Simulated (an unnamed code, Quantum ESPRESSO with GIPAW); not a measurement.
**MgO2: relaxing the structure ahead of an NMR calculation**

Shieldings are sensitive to bond lengths. How much do they change when the atoms and cell of MgO2 are relaxed?

The geometry is computed with the unnamed code; DFT, PBEsol, plane-wave PAW, default files, scalar-relativistic, relaxation.

## (1) The starting structure

Symmetry: R-3m, No. 166, trigonal system. Conventional cell: a = 3.210 Å, b = 3.210 Å, c = 10.482 Å, α = 90.00°, β = 90.00°, γ = 120.00°. Nearest to Mg lie 6 O at 2.11 Å. Nearest to O lie 1 O at 1.49 Å and 3 Mg at 2.11 Å. Farther neighbours and most contacts between anions are not listed.

The unnamed code does the relaxation; the shieldings come from Quantum ESPRESSO with GIPAW.

## (2) A first single point

A self-consistent run at fixed geometry supplies the density and the potential.

File input.yaml:

```yaml
crystal:
  lattice:
    - [1.604761016, 0.9265092046, 3.4939788749]
    - [-1.604761016, 0.9265092046, 3.4939788749]
    - [0.0, -1.8530184092, 3.4939788749]
  atoms:
    - { symbol: Mg, position: [0.0, 0.0, 0.0] }
    - { symbol: O, position: [0.571214, 0.571214, 0.571214] }
    - { symbol: O, position: [0.428786, 0.428786, 0.428786] }
kpoints:
  mp_grid: { grid: [6, 6, 6] }
scf:
  occupations: { method: fermi_dirac, width: 0.02 }
hamiltonian:
  xc: pbesol
output:
  forces: true
  stress: true
  efg: { quadrupole_moments_barn: { Mg: 0.1994, O: -0.02558 } }
```

The run is started by

```bash
> dft run input.yaml --threads 4 --pin off --max-ram 8192MiB --backend cpu --events-out ev --progress --plain --runs-dir out
```

Numbers of over 12 decimals in the logs are rounded to 6 here.

Output:

```text
Engine: dft, aarch64-unknown-linux-gnu
Pseudopotentials: kind: paw
Pseudopotential: Mg, paw, valence charge 10, recommended cutoff 420 eV (normal), Mg.paw
Pseudopotential: O, paw, valence charge 6, recommended cutoff 420 eV (normal), O.paw
Functional definition: PBEsol
  exchange = pbesol_x
  correlation = pbesol_c
Crystal: 3 atoms, lattice volume = 31.170 Å³
Basis set: ecut = 420 eV, 617 PW (Γ), exchange–correlation on 54×54×54 points (8 copies of the dense FFT grid, shifted against one another)
Bands: 15, of which v1, the nominal top of the filled ones, is band 11 counted from 1 (10 counted from 0)
Symmetry: 12 space group operations
Space group: R-3m (ITA 166), of the structure as read, at distance tolerance 3.1e-5 Å
k-points: 32 of 216
Non-local potential: Mg, projectors of the file, l = 0: 3, l = 1: 2, l = 2: 1
Non-local potential: O, projectors of the file, l = 0: 2, l = 1: 2, l = 2: 1
PAW form: soft (Blöchl's): semilocal exchange-correlation on the pseudo side does not see the compensation charge
PAW frozen core: Mg, regenerated for the run's functional, and the local potential with it (the file was generated under x = pbe(κ = 0.804, μ = 0.219515), c = pbe(β = 0.066725))
PAW frozen core: O, regenerated for the run's functional, and the local potential with it (the file was generated under x = pbe(κ = 0.804, μ = 0.219515), c = pbe(β = 0.066725))
PAW one-centre angular grid: Mg, 110 points (default); XC on 64 Gauss nodes
PAW one-centre angular grid: O, 110 points (default); XC on 64 Gauss nodes
Initial density: superposition of atomic densities (neutral atoms: chi_scale 0, normalization atom), corrected by the library's trained network
Initial wavefunctions: pseudopotential atomic-orbital guess
Functional: x = pbesol(κ = 0.804, μ = 0.123457), c = pbesol(β = 0.046)
SCF iter   1: F=—  HF=-3033.656283 eV  |F-HF|=—  |Δ(HF+E_count)|=         —  Δρ=1.34e-2  dr2=4.96e-2  ethr=1.77e-3  ⟨swp⟩=6.1  Hψ=2491  notcnv=0
preconditioner: auto → none  [insulator: Δε(μ)=2.226 eV  Ē_g=16.095 eV  σ=0.020 eV  W_gap=1.00  n_scr=14 (ndim 8)  ℏωp=24.9 eV  f_vac=0.038  D(μ)=0.00/eV (n_scr^D=0)  ε∞_Penn≈3.4]
SCF iter   2: F=—  HF=-3033.643242 eV  |F-HF|=—  |Δ(HF+E_count)|=   1.30e-2  Δρ=5.17e-3  dr2=4.51e-3  ethr=2.25e-4  ⟨swp⟩=2.0  Hψ=1049  notcnv=0
SCF iter   3: F=—  HF=-3033.641875 eV  |F-HF|=—  |Δ(HF+E_count)|=   1.37e-3  Δρ=1.34e-3  dr2=1.67e-4  ethr=2.05e-5  ⟨swp⟩=2.0  Hψ=790  notcnv=0
SCF iter   4: F=—  HF=-3033.641992 eV  |F-HF|=—  |Δ(HF+E_count)|=   1.17e-4  Δρ=2.00e-4  dr2=3.46e-6  ethr=7.57e-7  ⟨swp⟩=2.1  Hψ=824  notcnv=0
SCF iter   5: F=—  HF=-3033.642019 eV  |F-HF|=—  |Δ(HF+E_count)|=   2.71e-5  Δρ=1.71e-5  dr2=3.31e-8  ethr=1.57e-8  ⟨swp⟩=2.0  Hψ=692  notcnv=0
SCF iter   6: F=-3033.642019 eV  HF=-3033.642019 eV  |F-HF|=6.73e-10  |Δ(HF+E_count)|=   3.85e-9  Δρ=2.86e-6  dr2=1.41e-9  ethr=1.50e-10  ⟨swp⟩=2.9  Hψ=1786  notcnv=0
SCF 1 converged in 6 iterations: F = -3033.642019 eV  dr2 = 1.41e-9
[...]
SCF converged after 6 iterations
Free energy (F): -3033.642019 eV
Harris-Foulkes:  -3033.642019 eV  (|F-HF|=6.73e-10)
Internal energy: -3033.642019 eV  (E = F + TS)
E sigma→0 (E₀):  -3033.642019 eV
Fermi energy:    7.437227 eV
--- Per-component energies (eV) ---
  E_band       = -354.675634
  E_kinetic    = 424.725513
  E_local      = -2141.982094  (includes V_loc(G=0)·N_el)
  E_nonlocal   = 192.695764
  E_hartree    = 745.202642
  E_xc         = -174.330717
  E_vxc        = -224.094112  (∫ρ·V_xc dr)
  E_paw        = -584.745730  (= ΣΔE_a)
  E_vpaw       = -96.429781  (= ΣTr[D̂ρ^β])
  E_aug_tail   = 0.004883  (compensation charges beyond the density's cutoff)
  E_ewald      = -1495.341718
  E_core_change = 0.129438  (= ΣΔE_core)
  E_smearing   = -0.000000  (= −TS)
  E_closure    = 0.000000  (closes the sum)
  Σ components = -3033.642019   (vs F -3033.642019, Δ=0.00e0)
--- Forces (eV/Å), atoms counted from 1 ---
  atom   1  Mg    -0.00000000    -0.00000000     0.00000000
  atom   2  O      0.00000000    -0.00000000    -0.30434707
  atom   3  O      0.00000000     0.00000000     0.30434707
  max |Σ_I F_I| component: 5.55e-17 eV/Å
--- Stress (GPa, compression-positive) ---
       -3.741708       0.000000       0.000000
        0.000000      -3.741708       0.000000
        0.000000       0.000000      -7.002439
  P = ⅓ Tr σ = -4.8286 GPa (-48.286 kbar)
--- PAW observables at the nuclei: V_zz in 10²¹ V/m², potentials from the cell's mean, atoms counted from 1 ---
  atom   1  Mg V_zz =    +0.943618   η = 0.0000   by run symmetry: allowed   C_q = +4.5496 MHz
            electrostatic potential = -1101.565561 V   contact ρ = none
  atom   2  O  V_zz =   +28.759572   η = 0.0000   by run symmetry: allowed   C_q = -17.7884 MHz
            electrostatic potential = -619.513562 V   contact ρ = none
  atom   3  O  V_zz =   +28.759572   η = 0.0000   by run symmetry: allowed   C_q = -17.7884 MHz
            electrostatic potential = -619.513562 V   contact ρ = none
```

Elapsed: 0.9 s, on 4 threads of Arm Neoverse N1, shared host; peak memory 0.29 GiB.

| Property | Result |
| --- | --- |
| free energy | -3033.6420 eV |
| Fermi energy | 7.437 eV |
| gap by band count | 2.233 eV |
| electrons | 22 |
| symmetry operations | 12 |
| pressure | -4.829 GPa |

The largest force, 0.30 eV/Å, shows that the atoms would still move at this level, mesh and basis. At -4.8 GPa the cell is away from the equilibrium volume of this level: left free, it would shrink.

## (3) Relaxing the atoms

Lattice and positions are set free, within the symmetry that the program keeps.

input.yaml, the sections that differ from step 2:

```yaml
kpoints:
  mp_grid: { grid: [10, 10, 10] }
scf:
  occupations: { method: fixed }
relax:
  f_tol: 0.015
  max_steps: 80
  cell: {}
output:
  forces: true
  write_density: true
  write_potential: true
  elf: true
  volumetric_format: npy
# crystal, hamiltonian: as in step 2
```

Output:

```text
[...]
Crystal: 3 atoms, lattice volume = 31.170 Å³
Basis set: ecut = 420 eV, 617 PW (Γ), exchange–correlation on 54×54×54 points (8 copies of the dense FFT grid, shifted against one another)
Bands: 15, of which v1, the nominal top of the filled ones, is band 11 counted from 1 (10 counted from 0)
Symmetry: 12 space group operations
[...]
k-points: 116 of 1000
[...]
SCF iter   1: F=—  HF=-3033.657071 eV  |F-HF|=—  |Δ(HF+E_count)|=         —  Δρ=1.35e-2  dr2=4.98e-2  ethr=1.77e-3  ⟨swp⟩=4.2  Hψ=8238  notcnv=0  defer=181
[...]
SCF iter   6: F=-3033.642159 eV  HF=-3033.642159 eV  |F-HF|=1.32e-9  |Δ(HF+E_count)|=   1.74e-8  Δρ=4.25e-6  dr2=3.54e-9  ethr=2.43e-10  ⟨swp⟩=6.0  Hψ=10647  notcnv=0
SCF 1 converged in 6 iterations: F = -3033.642159 eV  dr2 = 3.54e-9
[...]
relax step   1: F+E_penalty+E_count = -3033.64215919 eV  Δ(F+E_penalty+E_count) = +0.000e0 eV  max|allowed force component| = 3.040e-1 eV/Å  Δτ_max = 0.0000 Å  P = -4.831 GPa  Ω = 31.170 Å³  (6 SCF iters, dr2 threshold 1.00e-7 eV, accepted)
[... from here on, the SCF cycles and remarks between the steps are left out ...]
relax step   2: F+E_penalty+E_count = -3033.65720515 eV  Δ(F+E_penalty+E_count) = -1.505e-2 eV  max|allowed force component| = 1.629e-1 eV/Å  Δτ_max = 0.0002 Å  P = -2.502 GPa  Ω = 30.662 Å³  energy of the carried Pulay correction = +2.721e-3 eV  (5 SCF iters, dr2 threshold 3.00e-7 eV, accepted)
relax step   3: F+E_penalty+E_count = -3033.66538780 eV  Δ(F+E_penalty+E_count) = -8.183e-3 eV  max|allowed force component| = 1.266e-2 eV/Å  Δτ_max = 0.0043 Å  P = +0.169 GPa  Ω = 30.052 Å³  energy of the carried Pulay correction = +6.049e-3 eV  (5 SCF iters, dr2 threshold 3.00e-7 eV, accepted)
relax step   4: F+E_penalty+E_count = -3033.66517505 eV  Δ(F+E_penalty+E_count) = +2.128e-4 eV  max|allowed force component| = 2.041e-3 eV/Å  Δτ_max = 0.0003 Å  P = +0.010 GPa  Ω = 30.101 Å³  energy of the carried Pulay correction = +5.779e-3 eV  (4 SCF iters, dr2 threshold 2.26e-7 eV, accepted)
relax step   5: F+E_penalty+E_count = -3033.66517530 eV  Δ(F+E_penalty+E_count) = -2.533e-7 eV  max|allowed force component| = 4.827e-4 eV/Å  Δτ_max = 0.0001 Å  P = -0.002 GPa  Ω = 30.101 Å³  energy of the carried Pulay correction = +5.778e-3 eV  (3 SCF iters, dr2 threshold 1.08e-8 eV, accepted)
relax step   6: F+E_penalty+E_count = -3033.66027039 eV  Δ(F+E_penalty+E_count) = +4.905e-3 eV  max|allowed force component| = 8.846e-4 eV/Å  Δτ_max = 0.0000 Å  P = -0.297 GPa  Ω = 30.101 Å³  stress off target by 4.87e-1 GPa  SCF on the basis re-selected at this cell (its energy is not comparable with the rows above)  (6 SCF iters)
relax step   7: F+E_penalty+E_count = -3033.66061384 eV  Δ(F+E_penalty+E_count) = -3.435e-4 eV  max|allowed force component| = 4.159e-4 eV/Å  Δτ_max = 0.0005 Å  P = -0.007 GPa  Ω = 30.043 Å³  energy of the carried Pulay correction = +2.768e-4 eV  (3 SCF iters, dr2 threshold 3.00e-7 eV, accepted)
relax step   8: F+E_penalty+E_count = -3033.66034317 eV  Δ(F+E_penalty+E_count) = +2.707e-4 eV  max|allowed force component| = 9.748e-5 eV/Å  Δτ_max = 0.0000 Å  P = -0.015 GPa  Ω = 30.043 Å³  stress off target by 1.84e-2 GPa  SCF on the basis re-selected at this cell (its energy is not comparable with the rows above)  (4 SCF iters)
[...]
SCF converged after 4 iterations
Free energy (F): -3033.660343 eV
[...]
Internal energy: -3033.660343 eV  (E = F + TS)
E sigma→0 (E₀):  -3033.660343 eV
Fermi energy:    6.800491 eV
[...]
--- Forces (eV/Å), atoms counted from 1 ---
  atom   1  Mg    -0.00000000     0.00000000    -0.00000000
  atom   2  O      0.00000000     0.00000000     0.00009748
  atom   3  O     -0.00000000    -0.00000000    -0.00009748
  max |Σ_I F_I| component: 4.63e-18 eV/Å
--- Stress (GPa, compression-positive) ---
       -0.013337       0.000000      -0.000000
        0.000000      -0.013337      -0.000000
       -0.000000       0.000000      -0.018414
  P = ⅓ Tr σ = -0.0150 GPa (-0.150 kbar)
--- Band table (eV; the first three rows and the last of 116) ---
  k-point 0: bands = [... 7 lower, 3.2835, 3.2835, 5.9498, 5.9498, 11.3989, 11.8599, 19.0520, 20.7741]
  k-point 1: bands = [... 7 lower, 2.9914, 3.2473, 5.8728, 5.9041, 11.6138, 12.0366, 19.0726, 20.6486]
  k-point 2: bands = [... 7 lower, 2.2887, 3.1530, 5.7187, 5.7862, 11.6543, 12.9155, 19.0117, 19.3784]
  k-point 115: bands = [... 7 lower, 2.7473, 2.7473, 6.8005, 6.8005, 9.2769, 11.6667, 16.4228, 21.0980]
--- Relaxed structure (6 steps of the walk, 6 accepted, 2 SCFs on fresh bases) ---
  F+E_penalty+E_count = -3033.66034317 eV   max|allowed force component| = 9.748e-5 eV/Å   (the final SCF, on the basis selected at the relaxed cell)
  cell:  # Å, volume = 30.0435 Å³
    - [1.583820, 0.914419, 3.457384]
    - [-1.583820, 0.914419, 3.457384]
    - [0, -1.828838, 3.457384]
  atoms:
    - { symbol: Mg, position: [0, 0, 0] }
    - { symbol: O, position: [0.570857, 0.570857, 0.570857] }
    - { symbol: O, position: [0.429143, 0.429143, 0.429143] }
```

Run time: 10 s. Hardware: 4 threads; peak memory 0.35 GiB; 35 s of CPU time.

The steps of the relaxation:

```
step  energy less that of the first step (eV)  largest force component (eV/Å)  pressure (GPa)  volume (Å³)
   1                                   0.0000                          0.3040           -4.83        31.17
   2                                  -0.0150                          0.1629           -2.50        30.66
   3                                  -0.0232                          0.0127            0.17        30.05
   4                                  -0.0230                          0.0020            0.01        30.10
   5                                  -0.0230                          0.0005            0.00        30.10
  6*                                  -0.0181                          0.0009           -0.30        30.10
   7                                  -0.0185                          0.0004           -0.01        30.04
  8*                                  -0.0182                          0.0001           -0.02        30.04
```

Relaxation steps marked * repeat the geometry before them on a plane-wave basis chosen anew for their cell, so energy and pressure can jump there.

The run keeps the 12 symmetry operations that it works with, so distortions that break them were not tested.

```
conventional cell, symmetrised  before   after  change
                         a (Å)   3.210   3.168  -1.3 %
                         b (Å)   3.210   3.168  -1.3 %
                         c (Å)  10.482  10.372  -1.0 %
              volume (Å³/atom)   10.39   10.01  -3.6 %
```

The relaxed structure:

```
Mg O
1.0
     1.58382    0.91442    3.45738
    -1.58382    0.91442    3.45738
     0.00000   -1.82884    3.45738
Mg O
1 2
Direct
  0.00000 0.00000 0.00000
  0.57086 0.57086 0.57086
  0.42914 0.42914 0.42914
```

The relaxation ends with a largest force component of 9.7e-5 eV/Å and a pressure of -0.02 GPa.

## (4) Shieldings on the relaxed structure

The current that a uniform magnetic field induces gives the shielding at each nucleus.

pw.x and gipaw.x (a patched development version of Quantum ESPRESSO), PBEsol, 65 Ry, mesh 10×10×10.

File nmr.in:

```
&inputgipaw
  job = 'nmr'
  prefix = 'x'
  tmp_dir = './tmp/'
  restart_mode = 'from_scratch'
  verbosity = 'low'
  q_gipaw = 0.01
  spline_ps = .true.
  conv_threshold = 1.0d-11
  use_nmr_macroscopic_shape = .false.
  pawproj(1) = .true.
  pawproj(2) = .true.
/
```

The run is started by

```bash
> mpirun -np 4 gipaw.x -in nmr.in > nmr.out
```

Output:

```text
[a note of our patched build left out]

     Parallelizing q-star over 1 images

     IMPORTANT: XC functional enforced from input :
     Exchange-correlation= PBESOL
                           (   1   4  10   8   0   0   0)
     Any further DFT definition will be discarded
     Please, verify this is what you really want

     Check: negative core charge=   -0.000019
     scalapack distributed-memory algorithm (size of sub-group:  2*  2 procs)
[...]
WARNING: some symmetry operations do not permute x, y and z, so the susceptibility and the shape term are
     wrong: all shieldings move alike (in wurtzite BN nosym gave 13 and 6 ppm more at 3 and 6 points an axis).
     Run pw.x with nosym, and raise the mesh until the susceptibility stays

     alpha_pv=    146.1430 eV

     spline_ps is .false., expect some extrapolation errors

     q-space interpolation up to    78.00 Rydberg

     GIPAW job: nmr
     NMR macroscopic correction: no
[...]
Computing the magnetic susceptibility     isolve=0    ethr=  0.1000E-10
     Starting from scratch
[...]
Atom  2  O   pos: ( -0.000000 -0.000000  1.513827)  para_oo sigma:          -0.32
[...]
Atom  3  O   pos: (  0.000000 -0.000000  1.138025)  para_oo sigma:          -0.32
[...]
Paramagnetic US L_R Q_R contribution in ppm:

     Atom  1  Mg  pos: (  0.000000  0.000000  0.000000)  para_lq sigma:        -364.18
[...]
Atom  2  O   pos: ( -0.000000 -0.000000  1.513827)  para_lq sigma:        -220.72
[...]
Atom  3  O   pos: (  0.000000 -0.000000  1.138025)  para_lq sigma:        -220.72
[...]
Total NMR chemical shifts in ppm: ---------------------------------------
     (adopting the Simpson convention for anisotropy and asymmetry)-----------

     Atom  1  Mg  pos: (  0.000000  0.000000  0.000000)  Total sigma:         546.67
[...]
Mg      1    anisotropy:    -60.15    eta:    0.0000
[...]
Atom  2  O   pos: ( -0.000000 -0.000000  1.513827)  Total sigma:          62.55
[...]
O       2    anisotropy:    282.72    eta:    0.0000
[...]
Atom  3  O   pos: (  0.000000 -0.000000  1.138025)  Total sigma:          62.55
[...]
```

Before and after:

```
site  atom no.  mean bond before (Å)  after (Å)  σ_iso before (ppm)  after (ppm)
  Mg         1                 2.106      2.081               550.1        546.7
   O         2                 1.953      1.929                38.5         62.6
```

## (5) Results

```yaml
sigma_iso_of_mg: 546.7 ppm
sigma_iso_of_o: 62.6 ppm
```

The largest change of shielding is +24.0 ppm, on O. The largest move of an atom is 0.004 Å in the cell's frame. In PBE checks against another PAW code, field gradients made this way came out 2 to 6 % larger on O (three silicas and corundum) and 10 % smaller on Al (corundum alone). This build of gipaw.x prints that it is not audited and that its numbers are no references by themselves. The session's other runs are not shown; 1 of its 20 runs failed.

[Banner, clock, file and message-heading lines were taken out of the pw.x and gipaw.x logs.]

[Logs are printed without paths, hosts, clocks, repeated set-up lines and the standing remarks that a program may print on its own settings, such as how far it seeks lower states.]

[Hosts, paths, dates, database ids (printed as entryN), source tags and the programs' standing remarks are cut or masked in the printed files.]

[This study's Quantum ESPRESSO runs used a patched development version (8.0dev).]
